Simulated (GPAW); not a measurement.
# NaF (Villiaumite, Fm-3m): the Na K absorption edge, part 2 of 3

What does one-electron theory with a core hole give for the Na K edge of NaF (Villiaumite, Fm-3m)?

GPAW 26.7.0; X-ray absorption from dipole matrix elements to empty bands, plane-wave PAW PBE.

So far. Step 2 (The field without a hole): The mesh shows a gap of 6.30 eV, so the hole is first treated in a charged cell, without the excited electron. Step 3 (Spectrum without a core hole, Na atom 1): Main maxima below 24 eV (height): 4.5 eV (0.99), 6.8 eV (1.33), 13.3 eV (2.99) and 22.1 eV (1.67). A K edge sees empty p states on the absorber.

## Step 5: Spectrum with FCH, Na atom 1

The holes are 6.6 Å apart. In GPAW the data set carries the hole's charge, so charge=0 means a charged cell and charge=-1 a neutral one. The excited electron is left out and a uniform background balances the charge. After the field has converged, empty bands are computed with the density fixed and the dipole matrix elements are summed.

xas.py reads:

```python
import numpy as np
from ase import Atoms
from ase.parallel import parprint, paropen
from gpaw import GPAW, PW, FermiDirac, Mixer, MixerDif, setup_paths
from gpaw.test import gen
setup_paths.insert(0, '.')
gen('Na', name='fch1s', xcname='PBE', corehole=(1, 0, 1), write_xml=True)
from gpaw.mpi import world
world.barrier()

atoms = Atoms('Na8F8',
    cell=[[0, 4.64, 4.64],
     [4.64, 0, 4.64],
     [4.64, 4.64, 0]],
    scaled_positions=[[0, 0, 0],
     [0, 0, 0.5],
     [0, 0.5, 0],
     [0.5, 0, 0],
     [0, 0.5, 0.5],
     [0.5, 0, 0.5],
     [0.5, 0.5, 0],
     [0.5, 0.5, 0.5],
     [0.25, 0.25, 0.25],
     [0.25, 0.25, 0.75],
     [0.25, 0.75, 0.25],
     [0.75, 0.25, 0.25],
     [0.25, 0.75, 0.75],
     [0.75, 0.25, 0.75],
     [0.75, 0.75, 0.25],
     [0.75, 0.75, 0.75]],
    pbc=True)
atoms.calc = calc = GPAW(legacy_gpaw=True, mode=PW(500), xc='PBE', setups={0: 'fch1s'},
    kpts={'size': (4, 4, 4), 'gamma': True}, occupations=FermiDirac(0.02),
    charge=0, mixer=Mixer(0.1, 5, 50), maxiter=150,
    convergence={'density': 0.0001}, txt='scf.txt')
energy = atoms.get_potential_energy() + calc.get_reference_energy()
ef = calc.get_fermi_level()
out = dict(energy=energy, fermi=ef, forces=atoms.get_forces().tolist())
parprint(f'all-electron energy {energy:.4f} eV, Fermi level {ef:.4f} eV')
ev = np.array([[calc.get_eigenvalues(k, s) for k in range(len(calc.get_ibz_k_points()))] for s in range(calc.get_number_of_spins())])
out['homo'], out['lumo'], out['counts'] = ev[ev < ef].max(), ev[ev > ef].min(), sorted(set((ev < ef).sum((0, 2)).tolist()))
out['filled'] = (ev[:, 0] < ef).sum(1).tolist()

from ase.units import Ha
from gpaw.xas import dipole_matrix_elements
nb = int(calc.get_number_of_electrons() / 2) + 122
top, nb = nb, nb + 8 + nb // 12
nscf = calc.fixed_density(kpts={'size': (4, 4, 4), 'gamma': True}, nbands=nb,
    convergence={'bands': top, 'eigenstates': 1e-5}, maxiter=60, txt='nscf.txt')
cell = atoms.cell.array
ops = [cell.T @ U.T @ np.linalg.inv(cell.T) for U in nscf.wfs.kd.symmetry.op_scc]
filled = [56]  # bands filled in the ground state, by spin
E = np.arange(-6, 34, 0.1)
fwhm = np.interp(E, [4, 25], [0.9, 3.5])
Y, X, zero, highest = 0, 0, 1e9, 1e9
for spin in range(nscf.get_number_of_spins()):
    wfs = nscf.wfs
    A = dipole_matrix_elements(wfs.setups[0])
    eps = np.zeros((wfs.kd.nibzkpts, nb))
    d = np.zeros((3, A.shape[1], wfs.kd.nibzkpts, nb), complex)
    for kpt in wfs.kpt_u:
        if kpt.s == spin and 0 in kpt.P_ani:
            eps[kpt.k] = kpt.eps_n * Ha
            d[:, :, kpt.k] = (kpt.weight * wfs.nspins / 2) ** 0.5 * np.inner(A, kpt.P_ani[0])
    world.sum(eps)
    world.sum(d)
    T = np.einsum('amkn,bmkn->abkn', d, d.conj()).real
    T = sum(np.einsum('ai,ijkn,bj->abkn', R, T, R) for R in ops) / len(ops)
    empty = np.ones_like(eps, bool) & (np.arange(nb) >= filled[spin])
    zero, highest = min(zero, eps[empty].min()), min(highest, eps[:, top - 1].min())
    lines = [(eps, T, empty)] if spin == 0 else lines + [(eps, T, empty)]
for eps, T, empty in lines:
    f = np.einsum('aakn->akn', T).reshape(3, -1)
    x = eps.ravel() - zero
    w = np.interp(x, E, fwhm) / 2.35482
    g = np.exp(-0.5 * ((E[:, None] - x) / w) ** 2) / (w * (2 * np.pi) ** 0.5)
    Y = Y + (f * empty.ravel()) @ g.T
    X = X + (f * ~empty.ravel()) @ g.T
out.update(E=E.round(2).tolist(), xas=Y.tolist(), xes=X.tolist(), zero=zero, valid=highest - zero, nk=len(eps), nb=nb)
for i in range(0, len(E), 10):
    parprint(f'{E[i]:7.2f}', *(f'{v:10.3e}' for v in Y[:, i]))
import json
with paropen('out.json', 'w') as f:
    json.dump(out, f)
```

Launch:

```
$ OMP_NUM_THREADS=1 mpirun -n 4 gpaw python xas.py
```

Numbers of over 12 decimals in the logs are rounded to 6 here.

The program printed:

```text
Input parameters:
  convergence: {density: 0.0001}
  kpts: {gamma: True,
         size: (4, 4, 4)}
  maxiter: 150
  mixer: {backend: pulay,
          beta: 0.1,
          method: separate,
          nmaxold: 5,
          weight: 50}
  mode: {ecut: 500.0,
         name: pw}
  occupations: {fixmagmom: False,
                name: fermi-dirac,
                width: 0.02}
  setups: {0: fch1s}
  xc: PBE

Initialize ...

[... PAW data sets ...]

Reference energy: -55971.928997  # eV

Spin-paired calculation

[... convergence settings ...]
Symmetries present (total): 48
  [... symmetry matrices ...]

64 k-points: 4 x 4 x 4 Monkhorst-Pack grid + [1/8,1/8,1/8]
8 k-points in the irreducible part of the Brillouin zone
       k-points in crystal coordinates                weights
   0:     0.00000000    0.00000000    0.00000000          1/64
   1:     0.25000000    0.25000000    0.00000000          6/64
   2:     0.25000000    0.25000000    0.25000000          8/64
   3:     0.50000000    0.25000000   -0.25000000          6/64
   4:     0.50000000    0.25000000    0.25000000         12/64
   5:     0.50000000    0.50000000    0.00000000          3/64
   6:     0.50000000    0.50000000    0.25000000         24/64
   7:     0.50000000    0.50000000    0.50000000          4/64

Wave functions: Plane wave expansion
  Cutoff energy: 500.000 eV
  Number of coefficients (min, max): 5029, 5104
  Pulay-stress correction: 0.000000 eV/Ang^3 (de/decut=0.000000)
  Using FFTW library
  Wavefunction extrapolation:
    Improved wavefunction reuse through dual PAW basis

Occupation numbers: Fermi-Dirac:
  width: 0.0200  # eV

Eigensolver
   Davidson(niter=2)

Densities:
  Coarse grid: 35*35*35 grid
  Fine grid: 70*70*70 grid
  Total Charge: 1.000000

Density mixing:
  Method: separate
  Backend: pulay
  Linear mixing parameter: 0.1
  old densities: 5
  Width of damping distribution: 1.1
  Damping of long wavelength oscillations: 50

[... Hamiltonian set-up ...]
Number of atoms: 16
Number of atomic orbitals: 88
Number of bands in calculation: 72
Number of valence electrons: 112
Bands to converge: occupied

... initialized

Initializing position-dependent things.

Density initialized from atomic densities
Creating initial wave functions:
  72 bands from LCAO basis set

                             F
                      F
                       F

                F     Na   F
              Na    F

                Na    F
         Na   F     Na

             Na
              Na
       Na

Atomic positions and initial magnetic moments

Positions:
   0 Na     0.000000    0.000000    0.000000    ( 0.0000,  0.0000,  0.0000)
   1 Na     2.320000    2.320000    0.000000    ( 0.0000,  0.0000,  0.0000)
   2 Na     2.320000    0.000000    2.320000    ( 0.0000,  0.0000,  0.0000)
   3 Na     0.000000    2.320000    2.320000    ( 0.0000,  0.0000,  0.0000)
   4 Na     4.640000    2.320000    2.320000    ( 0.0000,  0.0000,  0.0000)
   5 Na     2.320000    4.640000    2.320000    ( 0.0000,  0.0000,  0.0000)
   6 Na     2.320000    2.320000    4.640000    ( 0.0000,  0.0000,  0.0000)
[...]
13 F      4.640000    6.960000    4.640000    ( 0.0000,  0.0000,  0.0000)
  14 F      4.640000    4.640000    6.960000    ( 0.0000,  0.0000,  0.0000)
  15 F      6.960000    6.960000    6.960000    ( 0.0000,  0.0000,  0.0000)

Unit cell:
           periodic     x           y           z      points  spacing
  1. axis:    yes    0.000000    4.640000    4.640000    35     0.1531
  2. axis:    yes    4.640000    0.000000    4.640000    35     0.1531
  3. axis:    yes    4.640000    4.640000    0.000000    35     0.1531

  Lengths:   6.561951   6.561951   6.561951
  Angles:   60.000000  60.000000  60.000000

Effective grid spacing dv^(1/3) = 0.1670

iter:   1   -80.727846
iter:   2   -79.434847   -1.54  -1.27
iter:   3   -78.154886   -1.25  -1.35
iter:   4   -78.339226   -1.77  -1.50
iter:   5   -78.270097   -2.09  -1.92
iter:   6   -78.250045   -3.35  -2.51
iter:   7   -78.248348c  -4.59  -2.90
iter:   8   -78.249618c  -3.99  -3.16
iter:   9   -78.248223c  -4.05  -3.13
iter:  10   -78.248197c  -6.52  -3.79
iter:  11   -78.248217c  -5.77  -3.97
iter:  12   -78.248201c  -6.16  -4.10c
iter:  13   -78.248202c  -8.10c -4.44c

Converged after 13 iterations.

Dipole moment: (-0.000000, -0.000000, 0.000000) |e|*Ang

Energy contributions relative to reference atoms: (reference = -55971.928997)

Kinetic:        +71.004670
Potential:      -80.455705
External:        +0.000000
XC:             -70.367554
Entropy (-ST):   -0.000000
Local:           +1.570387
SIC:             +0.000000
--------------------------
Free energy:    -78.248202
Extrapolated:   -78.248202

Showing only first 2 kpts
 Kpt  Band  Eigenvalues  Occupancy
  0    54     -1.31720    2.00000
  0    55     -1.31720    2.00000
  0    56      4.13374    0.00000
  0    57      8.29309    0.00000

  1    54     -1.36429    2.00000
  1    55     -1.36309    2.00000
  1    56      4.78034    0.00000
[...]
Fermi level: 0.06115

Gap: 5.451 eV
Transition (v -> c):
  (s=0, k=0, n=55, [0.00, 0.00, 0.00]) -> (s=0, k=0, n=56, [0.00, 0.00, 0.00])
No difference between direct/indirect transitions

Forces in eV/Ang:
  0 Na    0.00000   -0.00000   -0.00000
  1 Na   -0.00000   -0.00000   -0.00000
  2 Na   -0.00000   -0.00000    0.00000
  3 Na    0.00000   -0.00000    0.00000
  4 Na    0.00000   -0.00000   -0.00000
  5 Na    0.00000    0.00000    0.00000
  6 Na    0.00000    0.00000    0.00000
[...]
13 F     0.00000    1.27545    0.00000
 14 F     0.00000    0.00000    1.27545
 15 F     0.00000    0.00000   -0.00000
Scalar-relativistic atomic PBE calculation for Na (Sodium, Z=11)
Core hole in 1s state (1s occupation: 1.0)
450 radial gridpoints.
|------------------------------------------------|
|------------------------------------------------|
[... the atom generator's iteration count ...]

Energy contributions:
-------------------------
Kinetic:     +122.289684
XC:           -11.448529
Potential:   -233.179989
-------------------------
Total:       -122.338834

state      eigenvalue         ekin         rmax
-----------------------------------------------
1s^1.0 :   -42.124703    58.961677        0.091
2s^2.0 :    -3.072703     8.096308        0.571
2p^6.0 :    -2.074951     7.714829        0.481
3s^1.0 :    -0.408253     0.846415        2.432
3p^0.0 :    -0.263061     0.602524        2.908
-----------------------------------------------
(units: Bohr and Hartree)

Generating PAW setup
Kinetic energy of the core from tauc = 75.276132
Cutoffs:
rc(s)=2.270
rc(p)=2.300
rc(d)=2.340
rc(vbar)=2.330
rc(comp)=2.230
rc(nct)=2.340

Kinetic energy of the core states: 75.154292
Charge: 1.0
Core electrons: 3.0
Valence electrons: 7.0
Pseudo-core charge: 0.071448
Shape function alpha=2.011
Pseudo-electron charge 1.438215
state    eigenvalue         norm
--------------------------------
3s(1) :    -0.408253     1.034723
*s    :     0.591747
2p(6) :    -2.074951     0.055341
3p(0) :    -0.263061     0.997546
*d    :     0.000000
--------------------------------

Diagonalizing with gridspacing h=0.050

state   all-electron     PAW
-------------------------------
3s:      -0.408253    -0.408321
2p:      -2.074951    -2.075170
*d:                   -0.106538
*f:                   -0.024656
-------------------------------
all-electron energy -56050.1772 eV, Fermi level 0.0612 eV
[...]
31.00  2.468e-06  2.468e-06  2.468e-06
  32.00  3.096e-06  3.096e-06  3.096e-06
  33.00  3.833e-06  3.833e-06  3.833e-06
```

Run time: 76 s. Hardware: 4 MPI ranks of Arm Neoverse V2, shared host; peak memory 0.41 GiB.

The Na K spectrum, Na atom 1, full core hole (charged cell) (energy from the lowest empty level; intensity scaled to a mean of 1 over the first 20 eV):

```tsv
E (eV)	intensity
-2.0	0.00
-1.5	0.00
-1.0	0.00
-0.5	0.00
0.0	0.00
0.5	0.01
1.0	0.03
1.5	0.03
2.0	0.09
2.5	0.45
3.0	1.01
3.5	1.60
4.0	2.53
4.5	2.42
5.0	1.23
5.5	1.38
6.0	1.76
6.5	1.61
7.0	1.33
7.5	0.92
8.0	0.53
8.5	0.39
9.0	0.49
9.5	0.79
10.0	1.28
10.5	1.87
11.0	2.37
11.5	2.64
12.0	2.54
12.5	2.05
13.0	1.42
13.5	0.89
14.0	0.57
14.5	0.43
15.0	0.39
15.5	0.39
16.0	0.40
16.5	0.41
17.0	0.43
17.5	0.46
18.0	0.51
18.5	0.56
19.0	0.62
19.5	0.68
20.0	0.74
20.5	0.79
21.0	0.84
21.5	0.88
22.0	0.87
22.5	0.81
23.0	0.71
23.5	0.59
24.0	0.46
24.5	0.36
25.0	0.29
25.5	0.24
26.0	0.21
26.5	0.19
27.0	0.18
27.5	0.17
28.0	0.17
28.5	0.17
29.0	0.17
29.5	0.18
30.0	0.19
30.5	0.20
31.0	0.22
31.5	0.25
32.0	0.28
```

Main maxima below 24 eV (height): 4.2 eV (2.74), 6.0 eV (1.76), 11.6 eV (2.65) and 21.7 eV (0.88). 

The hole costs E(hole) − E(ground) = 1078.67 eV, and the lowest empty level of the hole cell on the spectrum's mesh lies at 4.13 eV, which puts the zero at 1082.81 eV. One term is added: -12.02 eV, since the hole is spin-paired here and a spin-polarised one costs that much less in the free atom (computed apart). The photon energy is then 1070.79 eV. The tabulated edge of the element is 1070.8 eV. The functional and the charged cell's background leave an error of a few eV in such absolute values.

## Step 6: Reference energy of the supercell

The cell and mesh change for the next run, so it gets a reference energy of its own.

scf.py reads:

```python
import numpy as np
from ase import Atoms
from ase.parallel import parprint, paropen
from gpaw import GPAW, PW, FermiDirac, Mixer, MixerDif, setup_paths
from gpaw.test import gen
setup_paths.insert(0, '.')
gen('Na', name='nch1s', xcname='PBE', corehole=(1, 0, 0), write_xml=True)
from gpaw.mpi import world
world.barrier()

atoms = Atoms('Na2F2',
    cell=[[0, -2.32, -2.32],
     [0, -2.32, 2.32],
     [-4.64, 0, 0]],
    scaled_positions=[[0, 0, 0],
     [0.5, 0.5, 0.5],
     [0, 0, 0.5],
     [0.5, 0.5, 0]],
    pbc=True)
atoms.calc = calc = GPAW(legacy_gpaw=True, mode=PW(500), xc='PBE', setups={0: 'nch1s'},
    kpts={'size': (6, 6, 4), 'gamma': True}, occupations=FermiDirac(0.02),
    charge=0, mixer=Mixer(0.1, 5, 50), maxiter=150,
    convergence={'density': 0.0001}, txt='scf.txt')
energy = atoms.get_potential_energy() + calc.get_reference_energy()
ef = calc.get_fermi_level()
out = dict(energy=energy, fermi=ef, forces=atoms.get_forces().tolist())
parprint(f'all-electron energy {energy:.4f} eV, Fermi level {ef:.4f} eV')
ev = np.array([[calc.get_eigenvalues(k, s) for k in range(len(calc.get_ibz_k_points()))] for s in range(calc.get_number_of_spins())])
out['homo'], out['lumo'], out['counts'] = ev[ev < ef].max(), ev[ev > ef].min(), sorted(set((ev < ef).sum((0, 2)).tolist()))
out['filled'] = (ev[:, 0] < ef).sum(1).tolist()
import json
with paropen('out.json', 'w') as f:
    json.dump(out, f)
```

Launch:

```
$ OMP_NUM_THREADS=1 mpirun -n 4 gpaw python scf.py
```

The program printed:

```text
Input parameters:
  convergence: {density: 0.0001}
  kpts: {gamma: True,
         size: (6, 6, 4)}
  maxiter: 150
  mixer: {backend: pulay,
          beta: 0.1,
          method: separate,
          nmaxold: 5,
          weight: 50}
  mode: {ecut: 500.0,
         name: pw}
  occupations: {fixmagmom: False,
                name: fermi-dirac,
                width: 0.02}
  setups: {0: nch1s}
  xc: PBE

Initialize ...

[...]
3s(1) :    -0.100834     0.998235
*s    :     0.899166
2p(6) :    -1.053663     0.123484
3p(0) :    -0.027321     0.995261
*d    :     0.000000
--------------------------------

Diagonalizing with gridspacing h=0.050

state   all-electron     PAW
-------------------------------
3s:      -0.100834    -0.100842
2p:      -1.053663    -1.053929
*d:                    0.024241
*f:                    0.059215
-------------------------------
all-electron energy -14282.2030 eV, Fermi level -0.0506 eV
[key lines of the parts left out:]
Converged after 11 iterations.
Dipole moment: (-0.000000, -0.000000, -0.000000) |e|*Ang
Free energy:    -16.820255
Fermi level: -0.05064
```

The job ended after 5.5 s (4 MPI ranks; peak memory 0.17 GiB; 21 s of CPU time).

## Step 7: Spectrum with FCH, Na atom 1

A smaller cell brings the holes closer; here they are 3.3 Å apart.

Changed against the first core-hole run: supercell atoms from 16 to 4; the field's mesh follows (4×4×4 to 6×6×4).

Changes to xas.py since step 5:

```diff
@@ -10,25 +10,13 @@
 
-atoms = Atoms('Na8F8',
-    cell=[[0, 4.64, 4.64],
-     [4.64, 0, 4.64],
-     [4.64, 4.64, 0]],
+atoms = Atoms('Na2F2',
+    cell=[[0, -2.32, -2.32],
+     [0, -2.32, 2.32],
+     [-4.64, 0, 0]],
     scaled_positions=[[0, 0, 0],
+     [0.5, 0.5, 0.5],
      [0, 0, 0.5],
-     [0, 0.5, 0],
-     [0.5, 0, 0],
-     [0, 0.5, 0.5],
-     [0.5, 0, 0.5],
-     [0.5, 0.5, 0],
-     [0.5, 0.5, 0.5],
-     [0.25, 0.25, 0.25],
-     [0.25, 0.25, 0.75],
-     [0.25, 0.75, 0.25],
-     [0.75, 0.25, 0.25],
-     [0.25, 0.75, 0.75],
-     [0.75, 0.25, 0.75],
-     [0.75, 0.75, 0.25],
-     [0.75, 0.75, 0.75]],
+     [0.5, 0.5, 0]],
     pbc=True)
 atoms.calc = calc = GPAW(legacy_gpaw=True, mode=PW(500), xc='PBE', setups={0: 'fch1s'},
-    kpts={'size': (4, 4, 4), 'gamma': True}, occupations=FermiDirac(0.02),
+    kpts={'size': (6, 6, 4), 'gamma': True}, occupations=FermiDirac(0.02),
     charge=0, mixer=Mixer(0.1, 5, 50), maxiter=150,
@@ -45,9 +33,10 @@
 from gpaw.xas import dipole_matrix_elements
-nb = int(calc.get_number_of_electrons() / 2) + 122
-top, nb = nb, nb + 8 + nb // 12
-nscf = calc.fixed_density(kpts={'size': (4, 4, 4), 'gamma': True}, nbands=nb,
-    convergence={'bands': top, 'eigenstates': 1e-5}, maxiter=60, txt='nscf.txt')
+nb = int(calc.get_number_of_electrons() / 2) + 33
+top = nb
+nscf = calc.fixed_density(kpts={'size': (7, 7, 5), 'gamma': True},
+    convergence={'eigenstates': 1.0}, txt='nscf.txt')
+nscf.diagonalize_full_hamiltonian(nbands=nb)
 cell = atoms.cell.array
 ops = [cell.T @ U.T @ np.linalg.inv(cell.T) for U in nscf.wfs.kd.symmetry.op_scc]
-filled = [56]  # bands filled in the ground state, by spin
+filled = [14]  # bands filled in the ground state, by spin
 E = np.arange(-6, 34, 0.1)
```

Launch:

```
$ OMP_NUM_THREADS=1 mpirun -n 4 gpaw python xas.py
```

The program printed:

```text
Input parameters:
  convergence: {density: 0.0001}
  kpts: {gamma: True,
         size: (6, 6, 4)}
  maxiter: 150
  mixer: {backend: pulay,
          beta: 0.1,
          method: separate,
          nmaxold: 5,
          weight: 50}
  mode: {ecut: 500.0,
         name: pw}
  occupations: {fixmagmom: False,
                name: fermi-dirac,
                width: 0.02}
  setups: {0: fch1s}
  xc: PBE

Initialize ...

[...]
*d    :     0.000000
--------------------------------

Diagonalizing with gridspacing h=0.050

state   all-electron     PAW
-------------------------------
3s:      -0.408253    -0.408321
2p:      -2.074951    -2.075170
*d:                   -0.106538
*f:                   -0.024656
-------------------------------
all-electron energy -13204.3087 eV, Fermi level 0.9727 eV
[...]
32.00  2.343e-06  2.969e-06  2.969e-06
  33.00  3.058e-06  3.372e-06  3.372e-06
[key lines of the parts left out:]
Converged after 13 iterations.
Dipole moment: (-0.000000, -0.000000, 0.000000) |e|*Ang
Free energy:    -28.527435
Fermi level: 0.97267
```

Elapsed: 47 s, on 4 MPI ranks; peak memory 0.38 GiB.

These settings depart from the first run's and aren't meant as converged.

The scaled spectrum changes by 43 % r.m.s. Another feature, at 12.0 eV (2.36), becomes the highest below 16 eV; the one at 4.2 eV is gone.

```tsv
E (eV)	first run	this run
-2.0	0.00	0.00
-0.5	0.00	0.00
1.0	0.03	0.04
2.5	0.45	0.22
4.0	2.53	0.61
5.5	1.38	1.23
7.0	1.33	1.90
8.5	0.39	0.91
10.0	1.28	1.35
11.5	2.64	2.25
13.0	1.42	1.84
14.5	0.43	1.10
16.0	0.40	0.63
17.5	0.46	0.51
19.0	0.62	0.66
20.5	0.79	0.86
22.0	0.87	0.89
23.5	0.59	0.72
25.0	0.29	0.45
26.5	0.19	0.26
28.0	0.17	0.20
29.5	0.18	0.20
31.0	0.22	0.23
```

(Continued in part 3 of 3.)

[Banner, clock and machine lines of the logs are left out without a mark of their own.]

[Logs are printed without paths, hosts, clocks, repeated set-up lines and the standing remarks that a program may print on its own settings, such as how far it seeks lower states.]

[Hosts, paths, dates, database ids (printed as entryN), source tags and the programs' standing remarks are cut or masked in the printed files.]

[Lists of maxima count a maximum above −3 eV only where it reaches 4 % of the highest in the window and stands out from its surroundings by 2 % of it (1.5 % where it reaches 55 %); shoulders and weaker maxima are passed over, and of the rest the first, up to two pre-edge ones and the few strongest are named.]
